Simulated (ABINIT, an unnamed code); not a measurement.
## YbP: vibrational entropy S against temperature, fitted and tested on a withheld row

System: YbP, 1 Yb and 1 P in the cell, space group Fm-3m. Cell as run: a = 3.925, b = 3.925, c = 3.925 Å, angles 60.0, 60.0, 60.0°, 2 atoms.

Method: DFT PBE, scalar-relativistic, plane waves, PseudoDojo norm-conserving, 4f in core pseudopotentials (ABINIT 10.8.3). Settings shared by all rows: cutoff 19 Ha, 8×8×8 k-mesh, nonlocal form Legendre, Gaussian occupations, smearing width 0.01 Ha, 4×4×4 q-mesh, DOS mesh 14×14×14. These meshes don't fix the electron-phonon coupling of YbP (Fm-3m): λ on the q mesh runs from 0.13 to 0.15 with the way of summing, weak coupling throughout. The base run prints -3.6 GPa, mostly the error of a finite basis; the relaxation, with a smoothed and higher cutoff, had brought the cell to rest. An error of this size shows a cutoff that is short for these files. λ is 0.13 by tetrahedra on the dense mesh and 0.11 by the unnamed code's sums without a broadening; neither is converged in the meshes. The cutoff lies under the value recommended for these files.

Harmonic thermodynamic functions per atom, summed over the density of states scaled to three modes an atom; melting is ignored.

Computed values, one withheld:

| temperature (K) | vibrational entropy S (J/mol-atom/K) |
| --- | --- |
| 0 | 0.00 |
| 50 | 3.45 |
| 100 | 10.81 |
| 200 | 23.35 |
| 300 | 32.34 |
| 400 | 39.10 |
| 500 | 44.46 |
| 600 | 48.90 |
| 700 | 52.68 |
| 800 | 55.97 |
| 900 | 58.88 |
| 1000 | ? |

Choose a law, fit it, and give the withheld vibrational entropy S (temperature = 1000 K).

**Law.** At high temperature the harmonic entropy is S = 3R [ln(T/θ₀) + 1] + b/T², with kθ₀ the geometric mean of ħω, so S − 3R ln T is a straight line in 1/T² (3R = 24.943 J/(mol K), T in K). Only rows from 300 K up are used. In symbols, S − 3R ln T = c0 + c1 (10⁴/T²), with vibrational entropy S in J/mol-atom/K.

**Fit.** Least squares on 7 rows: the means are 0.0413953 for 10⁴/T² and -110.54 for S − 3R ln T; the sums about the means are Sxx = 0.00744136 and Sxy = 0.0652991. So c1 = Sxy/Sxx = 8.7752 and c0 = -110.54 − c1 × 0.0413953 = -110.904.

| temperature (K) | 10⁴/T² | S − 3R ln T | computed | fit | computed − fit |
| --- | --- | --- | --- | --- | --- |
| 300 | 0.11111 | -109.9317 | 32.34 | 32.343 | -0.003 |
| 400 | 0.0625 | -110.3475 | 39.10 | 39.092 | 0.008 |
| 500 | 0.04 | -110.5535 | 44.46 | 44.460 | 0.000 |
| 600 | 0.027778 | -110.6612 | 48.90 | 48.901 | -0.001 |
| 700 | 0.020408 | -110.7262 | 52.68 | 52.681 | -0.001 |
| 800 | 0.015625 | -110.7669 | 55.97 | 55.970 | 0.000 |
| 900 | 0.012346 | -110.7949 | 58.88 | 58.879 | 0.001 |

The intercept is 3R (1 − ln θ₀), so θ₀ = exp(1 − c0/3R) = 232 K, or 161 cm⁻¹.

**Prediction.** At temperature = 1000 K, 10⁴/T² = 0.01, the fit gives S − 3R ln T = -110.8162, so the law predicts 61.487 J/mol-atom/K. The computed value is 61.48 J/mol-atom/K, within one unit of its last digit of the prediction. The row lies beyond the fitted rows, so this is an extrapolation.

Measured cost of this study's runs, whether or not they are used above (ABINIT, PBE, YbP, 2 atoms, k-mesh 8×8×8, cutoff 19 Ha), on shared hosts:

| run | q-mesh | hardware | wall time |
| --- | --- | --- | --- |
| single point | – | 8 MPI ranks of Arm Neoverse V2 | 4.5 s |
| phonons by linear response | 4×4×4 | 8 MPI ranks of Arm Neoverse V2 | 13 min |
| phonon density of states | 4×4×4 | 1 thread of Arm Neoverse V2 | 0.68 s |

Each time is that of one step. Some steps read the files of earlier runs, which need not all be listed here.

[Hosts, paths, dates, database ids (printed as entryN), source tags and the programs' standing remarks are cut or masked in the printed files.]
